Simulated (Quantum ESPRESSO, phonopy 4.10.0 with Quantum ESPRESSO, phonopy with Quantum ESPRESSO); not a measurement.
# RbH (Fm-3m): linear response and finite displacements, part 4 of 4

Do displaced supercells give the phonons of RbH (Fm-3m) that linear response gives?

Quantum ESPRESSO 7.5; DFT LDA, scalar-relativistic, plane waves, PseudoDojo norm-conserving pseudopotentials.

So far. Step 9 (Zone-centre analysis): The rule moves no optical mode by more than 0.1 cm⁻¹. Step 12 (The LO-TO splitting (1 0 0)): The field moves one mode, from 482 to 760 cm⁻¹; the others stay. The relaxed cell has a = 5.786 Å (conventional setting).

The database entry behind the starting cell differs from later determinations by our own check (0.1 to 0.3 % short, probably kX units), so it need not match the best structure at ambient conditions.

### 16. From forces to phonons

Forces over shifts give the constants, and symmetry fills in the rest; only wavevectors that fit the supercell are exact.

This step: DFT LDA, scalar-relativistic, plane waves, PseudoDojo norm-conserving pseudopotentials (phonopy 4.10.0 with Quantum ESPRESSO 7.5).

phonons.py

```python
import numpy as np
from ase.io import read
from phonopy import Phonopy
from phonopy.structure.atoms import PhonopyAtoms

cell = PhonopyAtoms(symbols=['Rb', 'H'],
                    cell=[[-2.89297909, 0.0, 2.89297909], [0.0, 2.89297909, 2.89297909], [-2.89297909, 2.89297909, 0.0]],
                    scaled_positions=[[0.0, 0.0, 0.0], [0.5, 0.5, 0.5]])
ph = Phonopy(cell, supercell_matrix=np.diag([2, 2, 2]), primitive_matrix=np.eye(3))
ph.generate_displacements(distance=0.03)
n = len(ph.supercells_with_displacements)
print('displaced supercells:', n, 'of', len(ph.supercell), 'atoms')
forces = np.array([read(f'disp-{i + 1:03d}.out', format='espresso-out').get_forces() for i in range(n)])
ph.forces = forces - forces.mean(axis=1, keepdims=True)
ph.produce_force_constants()
ph.symmetrize_force_constants()
ph.run_mesh([2, 2, 2], is_gamma_center=True)
m = ph.get_mesh_dict()
for q, w, f in zip(m['qpoints'], m['weights'], m['frequencies']):
    print('q', np.round(q, 4), 'weight', w, 'THz', np.round(f, 3))
ph.run_mesh([15, 15, 15], is_gamma_center=True)
ph.run_thermal_properties(temperatures=[100, 300, 600, 900], cutoff_frequency=0.05)
for t, F, S, C in zip(*ph.thermal_properties.thermal_properties):
    print(f'T {t:.0f} K  F {F:.3f} kJ/mol  S {S:.3f} J/K/mol  Cv {C:.3f} J/K/mol')
```

On the command line:

```bash
$ python phonons.py
```

The program printed:

```text
<dir> DeprecationWarning: get_mesh_dict() is deprecated. Use the mesh property to access the Mesh result object; its qpoints, weights, frequencies, eigenvectors, and group_velocities attributes replace the dict keys.
  m = ph.get_mesh_dict()
displaced supercells: 2 of 16 atoms
q [0. 0. 0.] weight 1 THz [ 0.     0.     0.    14.467 14.467 14.467]
q [-0.5  0.   0. ] weight 4 THz [ 1.713  1.713  2.863 16.704 16.704 22.771]
q [-0.5 -0.5  0. ] weight 3 THz [ 1.531  1.531  2.762 15.781 15.781 18.274]
T 100 K  F 10.308 kJ/mol  S 28.571 J/K/mol  Cv 23.581 J/K/mol
T 300 K  F 1.012 kJ/mol  S 61.297 J/K/mol  Cv 38.237 J/K/mol
T 600 K  F -22.193 kJ/mol  S 90.902 J/K/mol  Cv 46.102 J/K/mol
T 900 K  F -52.509 kJ/mol  S 110.048 J/K/mol  Cv 48.107 J/K/mol
```

This step gave:

```
mean frequency                                                     : 329.4 cm⁻¹
Debye temperature (second moment)                                  : 792 K
logarithmic mean frequency                                         : 191.3 cm⁻¹
highest optical zone-centre mode (no LO-TO term)                   : 482.6 cm⁻¹
lowest optical zone-centre mode                                    : 482.6 cm⁻¹
lowest mode on the q mesh (acoustic ones at the zone centre apart) : 51.08 cm⁻¹
zero-point energy per atom                                         : 61.26 meV
heat capacity at 300 K                                             : 19.00 J/(mol atoms K)
vibrational entropy at 300 K                                       : 30.73 J/(mol atoms K)
```

No LO-TO term; unit eigenvectors of the mass-weighted matrix. Modes at Γ, with each element's share of the kinetic energy:

| mode | frequency (cm⁻¹) | symmetry | Rb % | H % |
| --- | --- | --- | --- | --- |
| 1 | 0.0 | T1u | 99 | 1 |
| 2 | 0.0 | T1u | 99 | 1 |
| 3 | 0.0 | T1u | 99 | 1 |
| 4 | 482.6 | T1u | 1 | 99 |
| 5 | 482.6 | T1u | 1 | 99 |
| 6 | 482.6 | T1u | 1 | 99 |

Frequencies (cm⁻¹) at each irreducible wavevector; negative means imaginary. Frequencies by wavevector:

| q (fractions) | star | mode 1 | mode 2 | mode 3 | mode 4 | mode 5 | mode 6 |
| --- | --- | --- | --- | --- | --- | --- | --- |
| 0 0 0 | 1 | 0 | 0 | 0 | 482.6 | 482.6 | 482.6 |
| -0.5 0 0 | 4 | 57.14 | 57.14 | 95.51 | 557.2 | 557.2 | 759.6 |
| -0.5 -0.5 0 | 3 | 51.08 | 51.08 | 92.14 | 526.4 | 526.4 | 609.5 |

Phonopy, LO-TO term from ph.x's tensors. The phonon branches at the labelled points (cm⁻¹):

| point | branch 1 | branch 2 | branch 3 | branch 4 | branch 5 | branch 6 |
| --- | --- | --- | --- | --- | --- | --- |
| Γ | 0 | 0 | 0 | 483 | 483 | 760 |
| halfway | 38 | 38 | 78 | 530 | 530 | 709 |
| X | 51 | 51 | 92 | 526 | 526 | 610 |
| halfway | 53 | 59 | 90 | 529 | 548 | 608 |
| U | 56 | 74 | 83 | 534 | 599 | 604 |
| jump to K | 56 | 74 | 83 | 534 | 599 | 604 |
| halfway | 47 | 52 | 75 | 520 | 554 | 736 |
| Γ | 0 | 0 | 0 | 483 | 483 | 760 |
| halfway | 43 | 43 | 67 | 521 | 521 | 760 |
| L | 57 | 57 | 96 | 557 | 557 | 760 |
| halfway | 59 | 67 | 88 | 546 | 574 | 688 |
| W | 68 | 75 | 75 | 565 | 586 | 586 |
| halfway | 60 | 60 | 88 | 546 | 548 | 606 |
| X | 51 | 51 | 92 | 526 | 526 | 610 |

The phonon branches as a text plot (rows in cm⁻¹):

```
    744 |*****                  *********************
    713 |     **              **                     *
    681 |       **           *                        *
    649 |         *         *                          *
    618 |          *********                            **   ****
    586 |                ******                       *******
    554 |              **      **             *****************
    523 |    **********************        ***                 **
    491 |****                     *********
    459 |
    428 |
    396 |
    364 |
    333 |
    301 |
    269 |
    238 |
    206 |
    174 |
    143 |
    111 |                                        **
     79 |     ********************          *****  **************
     48 |  *************************     ****************    ****
     16 |*****                     ********
         Γ           X  U|K            Γ         L        W     X
```

The phonon density of states has structure finer than the step of the table below, so its rows give means over 20 cm⁻¹, whole bins alone (the curve runs from -10 to 793 cm⁻¹). Peaks (cm⁻¹: height): H 540.5: 0.0492; Rb 55.7: 0.0786, 86.0: 0.0510.

Phonopy on the run's constants, 17x17x17 mesh, Gaussian sigma 5.7 cm-1. The phonon density of states by wavenumber; means over each step; values in 1/cm⁻¹/cell:

| wavenumber (cm⁻¹) | H | Rb |
| --- | --- | --- |
| 0 | 1.2e-6 | 2.2e-4 |
| 20 | 3.4e-5 | 0.00366 |
| 40 | 1.3e-4 | 0.0260 |
| 60 | 1.6e-4 | 0.0650 |
| 80 | 6.1e-5 | 0.0421 |
| 100 | 8.3e-6 | 0.0125 |
| 120 | 0 | 2.3e-5 |
| 140 | 0 | 0 |
| 160 | 0 | 0 |
| 180 | 0 | 0 |
| 200 | 0 | 0 |
| 220 | 0 | 0 |
| 240 | 0 | 0 |
| 260 | 0 | 0 |
| 280 | 0 | 0 |
| 300 | 0 | 0 |
| 320 | 0 | 0 |
| 340 | 0 | 0 |
| 360 | 0 | 0 |
| 380 | 0 | 0 |
| 400 | 0 | 0 |
| 420 | 0 | 0 |
| 440 | 0 | 0 |
| 460 | 1.7e-6 | 0 |
| 480 | 6.2e-4 | 5.0e-6 |
| 500 | 0.00374 | 2.7e-5 |
| 520 | 0.0136 | 5.8e-5 |
| 540 | 0.0421 | 1.2e-4 |
| 560 | 0.0233 | 5.0e-5 |
| 580 | 0.0136 | 2.7e-5 |
| 600 | 0.00551 | 7.1e-6 |
| 620 | 0.00531 | 0 |
| 640 | 0.00503 | 0 |
| 660 | 0.00520 | 0 |
| 680 | 0.00538 | 7.5e-7 |
| 700 | 0.00618 | 9.5e-6 |
| 720 | 0.00694 | 1.3e-5 |
| 740 | 0.00805 | 2.7e-5 |
| 760 | 0.00490 | 2.7e-5 |
| 780 | 9.7e-5 | 7.2e-7 |

Harmonic thermodynamic functions per atom, summed over the density of states scaled to three modes an atom; melting is ignored. Thermodynamic functions:

| T (K) | F_vib (meV/atom) | S (J/mol-atom/K) | C_V (J/mol-atom/K) |
| --- | --- | --- | --- |
| 0 | 61.26 | 0 | 0 |
| 50 | 59.95 | 7.029 | 9.368 |
| 100 | 54.23 | 14.45 | 11.79 |
| 200 | 34.13 | 23.72 | 15.6 |
| 300 | 5.78 | 30.73 | 19 |
| 400 | -29.16 | 36.51 | 21.05 |
| 500 | -69.57 | 41.34 | 22.25 |
| 600 | -114.6 | 45.47 | 22.99 |
| 700 | -163.6 | 49.05 | 23.47 |
| 800 | -216.1 | 52.21 | 23.79 |
| 900 | -271.7 | 55.03 | 24.02 |
| 1000 | -330.1 | 57.57 | 24.19 |

The path and the densities of states were interpolated afterwards from the same force constants, with ph.x's ε∞ and Born charges for the LO-TO term.

### 17. The two compared: QE ph.x and QE displaced cells

Numbers from this step:

```yaml
root_mean_square_difference: 0.09 cm⁻¹
largest_difference: 0.14 cm⁻¹
root_mean_square_difference_on_the_path: 0.1 cm⁻¹
largest_difference_on_the_path: 0.2 cm⁻¹
```

The 12 of 15 modes that differ most. Frequencies side by side:

| q (reciprocal lattice) | mode | QE ph.x (cm⁻¹) | QE displaced cells (cm⁻¹) |
| --- | --- | --- | --- |
| 0 0 0 | 4 | 482.4 | 482.6 |
| 0 0 0 | 5 | 482.4 | 482.6 |
| 0 0 0 | 6 | 482.4 | 482.6 |
| 0 0 -0.5 | 4 | 557.1 | 557.2 |
| 0 0 -0.5 | 5 | 557.1 | 557.2 |
| 0 0 -0.5 | 6 | 759.5 | 759.6 |
| 0 -0.5 -0.5 | 1 | 51.11 | 51.08 |
| 0 -0.5 -0.5 | 2 | 51.11 | 51.08 |
| 0 -0.5 -0.5 | 3 | 92.28 | 92.14 |
| 0 -0.5 -0.5 | 4 | 526.3 | 526.4 |
| 0 -0.5 -0.5 | 5 | 526.3 | 526.4 |
| 0 -0.5 -0.5 | 6 | 609.5 | 609.5 |

The two runs side by side. Further quantities:

| quantity | QE ph.x | QE displaced cells |
| --- | --- | --- |
| CPU time (s, shared host) | 1100 | 1100 |

The interpolated bands of the two lie on top of each other.

At the solved wavevectors the largest difference (acoustic modes at Γ apart) is 0.02 % of the highest mode.

### 18. Results

```
space group after relaxation                                       : Fm-3m
volume per atom                                                    : 24.2 Å³
gap on the k-mesh                                                  : 2.43 eV
highest optical zone-centre mode (no LO-TO term)                   : 482.4 cm⁻¹
highest mode moved by the LO-TO term                               : 760.2 cm⁻¹
mean high-frequency dielectric constant                            : 3.16
largest Born charge in size (third of the trace)                   : 1.03 e
mean static dielectric constant                                    : 7.84
q mesh                                                             : 2×2×2
lowest mode on the q mesh (acoustic ones at the zone centre apart) : 51.1 cm⁻¹
zero-point energy per atom                                         : 61.3 meV
heat capacity at 300 K                                             : 19.0 J/(mol atoms K)
vibrational entropy at 300 K                                       : 30.6 J/(mol atoms K)
imaginary modes on the q mesh                                      : none
```

In words: QE ph.x and QE displaced cells agree to 0.14 cm⁻¹ (0.02 % of the highest mode compared) on all solved modes but the acoustic ones at Γ, without the LO-TO term. RbH (Fm-3m) is dynamically stable on the 2×2×2 mesh; its spectrum reaches 760 cm⁻¹. At the LDA level the optical modes of RbH (Fm-3m) at the zone centre (no LO-TO term) lie at 482 cm⁻¹. Along the directions run, the highest mode that the macroscopic field moves lies at 760 cm⁻¹. Lattice motion raises the mean dielectric constant from 3.157 to 7.838. The Lyddane-Sachs-Teller relation holds: (ωLO/ωTO)² is 2.48 and ε₀/ε∞ is 2.48. These are harmonic frequencies at zero temperature: anharmonic shifts and linewidths and thermal expansion are left out. The q mesh stands for a supercell only 8.2 Å across, so branches between the solved wavevectors are rough.

Wall times in the study that this comes from, which may hold more runs than are used here (LDA, RbH, cutoff 74 Ry), on shared hosts:

| program | run | atoms | k-mesh | q-mesh | supercell | hardware | runs | wall time |
| --- | --- | --- | --- | --- | --- | --- | --- | --- |
| Quantum ESPRESSO's pw.x | SCF | 2 | 6×6×6 | – | – | 2 MPI ranks of Arm Neoverse N1 | 2 | 9 to 11 s each |
| Quantum ESPRESSO's pw.x | cell relaxation | 2 | 6×6×6 | – | – | 2 MPI ranks of Arm Neoverse N1 | 1 | 79 s |
| Quantum ESPRESSO's ph.x | phonons by linear response | 2 | 6×6×6 | 2×2×2 | – | 2 MPI ranks of Arm Neoverse N1 | 1 | 9.3 min |
| Quantum ESPRESSO's q2r.x | real-space force constants | 2 | 6×6×6 | 2×2×2 | – | 1 thread of Arm Neoverse N1 | 1 | 0.57 s |
| Quantum ESPRESSO's matdyn.x | phonon dispersion | 2 | 6×6×6 | 2×2×2 | – | 1 thread of Arm Neoverse N1 | 2 | 0.56 to 0.58 s each |
| Quantum ESPRESSO's matdyn.x | phonon density of states | 2 | 6×6×6 | 2×2×2 | – | 1 thread of Arm Neoverse N1 | 1 | 7.3 s |
| Quantum ESPRESSO's dynmat.x | zone-centre modes, IR and Raman | 2 | 6×6×6 | – | – | 1 thread of Arm Neoverse N1 | 3 | 0.51 to 0.52 s each |
| Quantum ESPRESSO's pw.x | SCF | 16 in the unit cell | 3×3×3 | – | 2×2×2 | 1 thread of Arm Neoverse N1 | 2 | 10 min each |

Each time is that of one step. Some steps read the files of earlier runs, which need not all be listed here.

[Host names and launcher messages were left out of these logs when they were recorded.]

[Logs are printed without paths, hosts, clocks, repeated set-up lines and the standing remarks that a program may print on its own settings, such as how far it seeks lower states.]

[Hosts, paths, dates, database ids (printed as entryN), source tags and the programs' standing remarks are cut or masked in the printed files.]
